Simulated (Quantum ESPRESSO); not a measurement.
# AlN (P6_3mc): pressure coefficients of the zone-centre modes

How do the zone-centre modes of AlN (P6_3mc) shift under hydrostatic pressure?

Calculated with Quantum ESPRESSO 7.5; DFT LDA, scalar-relativistic, plane waves, PseudoDojo norm-conserving pseudopotentials.

The database entry behind the starting cell differs from later determinations by our own check (inner coordinate u about 0.002 short), so it need not match the best structure at ambient conditions.

## Step 1: The relaxed structure

It takes space group P6_3mc (No. 186, hexagonal). The conventional cell has a = 3.082 Å, b = 3.082 Å, c = 4.933 Å, α = 90.00°, β = 90.00°, γ = 120.00°. Nearest to Al lie 4 N at 1.87 to 1.88 Å. N has 4 Al at 1.87 to 1.88 Å nearest. Farther neighbours and most contacts between anions are not listed.

Coordinates:

```cif
data_structure
_symmetry_space_group_name_H-M 'P 1'
_symmetry_Int_Tables_number 1
_cell_length_a 3.0820
_cell_length_b 3.0820
_cell_length_c 4.9333
_cell_angle_alpha 90.000
_cell_angle_beta 90.000
_cell_angle_gamma 120.000
_cell_volume 40.58
loop_
_atom_site_label
_atom_site_type_symbol
_atom_site_fract_x
_atom_site_fract_y
_atom_site_fract_z
_atom_site_occupancy
Al1 Al 0.33333 0.66667 0.99902 1
Al2 Al 0.66667 0.33333 0.49902 1
N3 N 0.33333 0.66667 0.38098 1
N4 N 0.66667 0.33333 0.88098 1
```

This is the cell after its relaxation at this level of theory, not the database cell from which that began.

## Step 2: Runs at several pressures

At each target pressure cell and atoms are relaxed, then the response at Γ is solved (no LO-TO term, no sum rule). Modes are followed by their symmetry labels, the optical ones numbered from below. Cutoff 92 Ry, k mesh 9×9×4. The relaxations use a cutoff a fifth higher.

From the response at 20 GPa:

The program printed:

```text
[banners, grids, parts of the stress and lines that vanish by symmetry left out]
Program PHONON v.7.5
     Reading xml data from directory:

[...]
Exchange-correlation= PW
                           (   1   4   0   0   0   0   0)
[...]
kinetic-energy cut-off    =      92.0000  Ry
     charge density cut-off    =     368.0000  Ry
     convergence threshold     =      1.0E-18
[...]
Exchange-correlation= PW
                           (   1   4   0   0   0   0   0)
[...]
q = (   0.0000000   0.0000000   0.0000000 )
     13 Sym.Ops. (with q -> -q+G )
     G cutoff =  300.8876  (  30157 G-vectors)     FFT grid: ( 36, 36, 60)
     number of k points=    36
[...]
Mode symmetry, C_6v (6mm)  point group:
[...]
Dielectric constant
[...]
End of electric fields calculation
          Dielectric constant in cartesian axis
          (       4.221331780      -0.000000000       0.000000000 )
          (       0.000000000       4.221331780       0.000000000 )
          (       0.000000000       0.000000000       4.448250116 )
          Effective charges (d Force / dE) in cartesian axis without acoustic sum rule applied (asr)
           atom    1  Al    Mean Z*:        2.55375
      Ex  (        2.49447       -0.00000        0.00000 )
      Ey  (       -0.00000        2.49447        0.00000 )
      Ez  (        0.00000        0.00000        2.67230 )
           atom    2  Al    Mean Z*:        2.55375
      Ex  (        2.49447        0.00000        0.00000 )
      Ey  (        0.00000        2.49447        0.00000 )
      Ez  (        0.00000       -0.00000        2.67230 )
           atom    3  N     Mean Z*:       -2.55317
      Ex  (       -2.49443        0.00000        0.00000 )
      Ey  (        0.00000       -2.49443       -0.00000 )
      Ez  (        0.00000        0.00000       -2.67066 )
           atom    4  N     Mean Z*:       -2.55317
      Ex  (       -2.49443       -0.00000        0.00000 )
      Ey  (        0.00000       -2.49443        0.00000 )
      Ez  (       -0.00000        0.00000       -2.67066 )
          Effective charges Sum: Mean:        0.00115
[...]
Effective charges (d Force / dE) in cartesian axis with asr applied:
           atom    1  Al    Mean Z*:        2.55346
[...]
atom    2  Al    Mean Z*:        2.55346
[...]
atom    3  N     Mean Z*:       -2.55346
[...]
atom    4  N     Mean Z*:       -2.55346
[...]
Representation #   1 mode #   1
[...]
End of self-consistent calculation
     Convergence has been achieved
     Representation #   2 mode #   2
[...]
Convergence has been achieved
     Representation #   7 modes #   9  10
[...]
End of self-consistent calculation
     Convergence has been achieved
     Representation #   8 modes #  11  12
[...]
End of self-consistent calculation
     Convergence has been achieved
[...]
Dielectric constant in cartesian axis
          (       4.221331780      -0.000000000       0.000000000 )
          (       0.000000000       4.221331780       0.000000000 )
          (       0.000000000       0.000000000       4.448250116 )
          Effective charges (d Force / dE) in cartesian axis without acoustic sum rule applied (asr)
           atom    1  Al    Mean Z*:        2.55375
      Ex  (        2.49447       -0.00000        0.00000 )
      Ey  (       -0.00000        2.49447        0.00000 )
      Ez  (        0.00000        0.00000        2.67230 )
           atom    2  Al    Mean Z*:        2.55375
      Ex  (        2.49447        0.00000        0.00000 )
      Ey  (        0.00000        2.49447        0.00000 )
      Ez  (        0.00000       -0.00000        2.67230 )
           atom    3  N     Mean Z*:       -2.55317
      Ex  (       -2.49443        0.00000        0.00000 )
      Ey  (        0.00000       -2.49443       -0.00000 )
      Ez  (        0.00000        0.00000       -2.67066 )
           atom    4  N     Mean Z*:       -2.55317
      Ex  (       -2.49443       -0.00000        0.00000 )
      Ey  (        0.00000       -2.49443        0.00000 )
      Ez  (       -0.00000        0.00000       -2.67066 )
          Effective charges Sum: Mean:        0.00115
[...]
Effective charges (d Force / dE) in cartesian axis with asr applied:
           atom    1  Al    Mean Z*:        2.55346
[...]
atom    2  Al    Mean Z*:        2.55346
[...]
atom    3  N     Mean Z*:       -2.55346
[...]
atom    4  N     Mean Z*:       -2.55346
[...]
q = (    0.000000000   0.000000000   0.000000000 )
[...]
freq (    1) =       0.046055 [THz] =       1.536217 [cm-1]
     freq (    2) =       0.046203 [THz] =       1.541173 [cm-1]
     freq (    3) =       0.046203 [THz] =       1.541173 [cm-1]
     freq (    4) =       7.228345 [THz] =     241.111644 [cm-1]
     freq (    5) =       7.228345 [THz] =     241.111644 [cm-1]
     freq (    6) =      17.766464 [THz] =     592.625441 [cm-1]
     freq (    7) =      20.804824 [THz] =     693.974236 [cm-1]
     freq (    8) =      22.959372 [THz] =     765.842214 [cm-1]
     freq (    9) =      22.959372 [THz] =     765.842214 [cm-1]
     freq (   10) =      23.033756 [THz] =     768.323408 [cm-1]
     freq (   11) =      23.033756 [THz] =     768.323408 [cm-1]
     freq (   12) =      24.136183 [THz] =     805.096421 [cm-1]
[...]
Mode symmetry, C_6v (6mm)  point group:
     freq (   1-   1) =          1.5  [cm-1]   --> A_1             I+R
     freq (   2-   3) =          1.5  [cm-1]   --> E_1             I+R
     freq (   4-   5) =        241.1  [cm-1]   --> E_2             R
     freq (   6-   6) =        592.6  [cm-1]   --> B_1
     freq (   7-   7) =        694.0  [cm-1]   --> A_1             I+R
     freq (   8-   9) =        765.8  [cm-1]   --> E_2             R
     freq (  10-  11) =        768.3  [cm-1]   --> E_1             I+R
     freq (  12-  12) =        805.1  [cm-1]   --> B_1

   JOB DONE.
```

The run near 12.0 GPa is held back.

| pressure (GPa) | volume (Å³/atom) | E2(1) (cm⁻¹) | B1(1) (cm⁻¹) | A1 (cm⁻¹) | E2(2) (cm⁻¹) | E1 (cm⁻¹) | B1(2) (cm⁻¹) |
| --- | --- | --- | --- | --- | --- | --- | --- |
| -3.98 | 10.348 | 241.61 | 544.41 | 608.57 | 651.46 | 664.12 | 720.33 |
| 0.02 | 10.146 | 241.57 | 554.83 | 625.38 | 672.85 | 683.53 | 735.89 |
| 4.02 | 9.961 | 241.49 | 564.09 | 640.97 | 693.14 | 701.97 | 750.81 |
| 8.02 | 9.791 | 241.37 | 572.38 | 655.55 | 712.45 | 719.56 | 765.15 |
| 12.02 | 9.633 | ? | ? | ? | ? | ? | ? |
| 16.02 | 9.487 | 241.17 | 586.56 | 682.00 | 748.71 | 752.65 | 792.27 |
| 20.02 | 9.350 | 241.11 | 592.63 | 693.97 | 765.84 | 768.32 | 805.10 |

## Step 3: The fit

With u = ln(V/V₀), counted from the first relaxed cell, a cubic through P(u) has the slope −B at u = 0, which gives B = 210 GPa. Polynomials ln ω = ln ω₀ − γ u + c u² + d u³ through the other rows give γ, and the pressure coefficient is dω/dP = γ ω₀ / B. The held-back run has u = -0.0518.

```
 mode  ω₀ (cm⁻¹)       γ      c     d  dω/dP (cm⁻¹/GPa)  secant from -4 to 4 GPa  predicted at 12.0 GPa
E2(1)      241.6  -0.015  -0.34  -2.9             -0.02                    -0.02                  241.3
B1(1)      554.8   0.928  -1.51  -0.4              2.45                     2.46                  579.8
   A1      625.4   1.358  -0.91   1.4              4.05                     4.05                  669.2
E2(2)      672.9   1.624  -0.53  -0.7              5.20                     5.21                  730.9
   E1      683.5   1.452  -0.28  -0.5              4.73                     4.73                  736.4
B1(2)      735.9   1.087   0.28   1.4              3.81                     3.81                  779.0
```

## Step 4: The run that was held back

The program printed:

```text
[banners, grids, parts of the stress and lines that vanish by symmetry left out]
[banner, memory and clock lines left out]
Program PHONON v.7.5

[...]
Exchange-correlation= PW
                           (   1   4   0   0   0   0   0)
[...]
kinetic-energy cut-off    =      92.0000  Ry
     charge density cut-off    =     368.0000  Ry
     convergence threshold     =      1.0E-18
[...]
Exchange-correlation= PW
                           (   1   4   0   0   0   0   0)
[...]
q = (   0.0000000   0.0000000   0.0000000 )
     13 Sym.Ops. (with q -> -q+G )
     G cutoff =  306.3002  (  31021 G-vectors)     FFT grid: ( 36, 36, 60)
     number of k points=    36
[...]
Mode symmetry, C_6v (6mm)  point group:
[...]
Dielectric constant
[...]
End of electric fields calculation
          Dielectric constant in cartesian axis
          (       4.263926306      -0.000000000       0.000000000 )
          (      -0.000000000       4.263926306       0.000000000 )
          (       0.000000000       0.000000000       4.485156424 )
          Effective charges (d Force / dE) in cartesian axis without acoustic sum rule applied (asr)
           atom    1  Al    Mean Z*:        2.55673
      Ex  (        2.49977       -0.00000        0.00000 )
      Ey  (       -0.00000        2.49977       -0.00000 )
      Ez  (        0.00000       -0.00000        2.67065 )
           atom    2  Al    Mean Z*:        2.55673
      Ex  (        2.49977       -0.00000       -0.00000 )
      Ey  (       -0.00000        2.49977        0.00000 )
      Ez  (       -0.00000       -0.00000        2.67065 )
[...]
atom    4  N     Mean Z*:       -2.55620
      Ex  (       -2.49974        0.00000        0.00000 )
      Ey  (       -0.00000       -2.49974       -0.00000 )
      Ez  (       -0.00000        0.00000       -2.66912 )
          Effective charges Sum: Mean:        0.00107
[...]
Effective charges (d Force / dE) in cartesian axis with asr applied:
           atom    1  Al    Mean Z*:        2.55647
[...]
atom    2  Al    Mean Z*:        2.55647
[...]
atom    3  N     Mean Z*:       -2.55647
[...]
atom    4  N     Mean Z*:       -2.55647
[...]
q = (    0.000000000   0.000000000   0.000000000 )
[...]
freq (    1) =       0.031564 [THz] =       1.052859 [cm-1]
     freq (    2) =       0.031564 [THz] =       1.052859 [cm-1]
     freq (    3) =       0.031649 [THz] =       1.055706 [cm-1]
     freq (    4) =       7.232877 [THz] =     241.262795 [cm-1]
     freq (    5) =       7.232877 [THz] =     241.262795 [cm-1]
     freq (    6) =      17.383131 [THz] =     579.838843 [cm-1]
     freq (    7) =      20.062429 [THz] =     669.210607 [cm-1]
     freq (    8) =      21.913059 [THz] =     730.940958 [cm-1]
     freq (    9) =      21.913059 [THz] =     730.940958 [cm-1]
     freq (   10) =      22.077560 [THz] =     736.428121 [cm-1]
     freq (   11) =      22.077560 [THz] =     736.428121 [cm-1]
     freq (   12) =      23.352762 [THz] =     778.964286 [cm-1]
[...]
Mode symmetry, C_6v (6mm)  point group:
     freq (   1-   1) =          1.1  [cm-1]   --> A_1             I+R
     freq (   2-   3) =          1.1  [cm-1]   --> E_1             I+R
     freq (   4-   5) =        241.3  [cm-1]   --> E_2             R
     freq (   6-   6) =        579.8  [cm-1]   --> B_1
     freq (   7-   7) =        669.2  [cm-1]   --> A_1             I+R
     freq (   8-   9) =        730.9  [cm-1]   --> E_2             R
     freq (  10-  11) =        736.4  [cm-1]   --> E_1             I+R
     freq (  12-  12) =        779.0  [cm-1]   --> B_1
```

It gives 241.26 (E2(1)), 579.84 (B1(1)), 669.21 (A1), 730.94 (E2(2)), 736.43 (E1) and 778.96 (B1(2)) cm⁻¹; the largest miss is 0.01 cm⁻¹.

## Step 5: Outcome

| Item | Value |
| --- | --- |
| pressure coefficient of E2(1) | -0.02 cm⁻¹/GPa |
| pressure coefficient of B1(1) | 2.45 cm⁻¹/GPa |
| pressure coefficient of A1 | 4.05 cm⁻¹/GPa |
| pressure coefficient of E2(2) | 5.20 cm⁻¹/GPa |
| pressure coefficient of E1 | 4.73 cm⁻¹/GPa |
| pressure coefficient of B1(2) | 3.81 cm⁻¹/GPa |
| bulk modulus | 210 GPa |

In words: Of the modes listed, the E2(2) mode of AlN (P6_3mc) shifts most, by 5.2 cm⁻¹ a GPa at zero pressure. These are harmonic values at zero temperature for the structure held in this symmetry; a run at Γ can't show instabilities elsewhere in the zone, and a change of phase was not looked for.

Wall times in the study that this comes from, which may hold more runs than are used here (LDA, AlN, 4 atoms, k-mesh 9×9×4, cutoff 92 Ry), all on 8 MPI ranks of Arm Neoverse V1, shared host:

| program | run | runs | wall time |
| --- | --- | --- | --- |
| Quantum ESPRESSO's pw.x | SCF | 7 | 6.5 to 8.8 s each |
| Quantum ESPRESSO's ph.x | phonons by linear response | 7 | 2 to 2.2 min each |

Each time is that of one step. Some steps read the files of earlier runs, which need not all be listed here.

[Host names and launcher messages were left out of these logs when they were recorded.]

[Logs are printed without paths, hosts, clocks, repeated set-up lines and the standing remarks that a program may print on its own settings, such as how far it seeks lower states.]

[Hosts, paths, dates, database ids (printed as entryN), source tags and the programs' standing remarks are cut or masked in the printed files.]
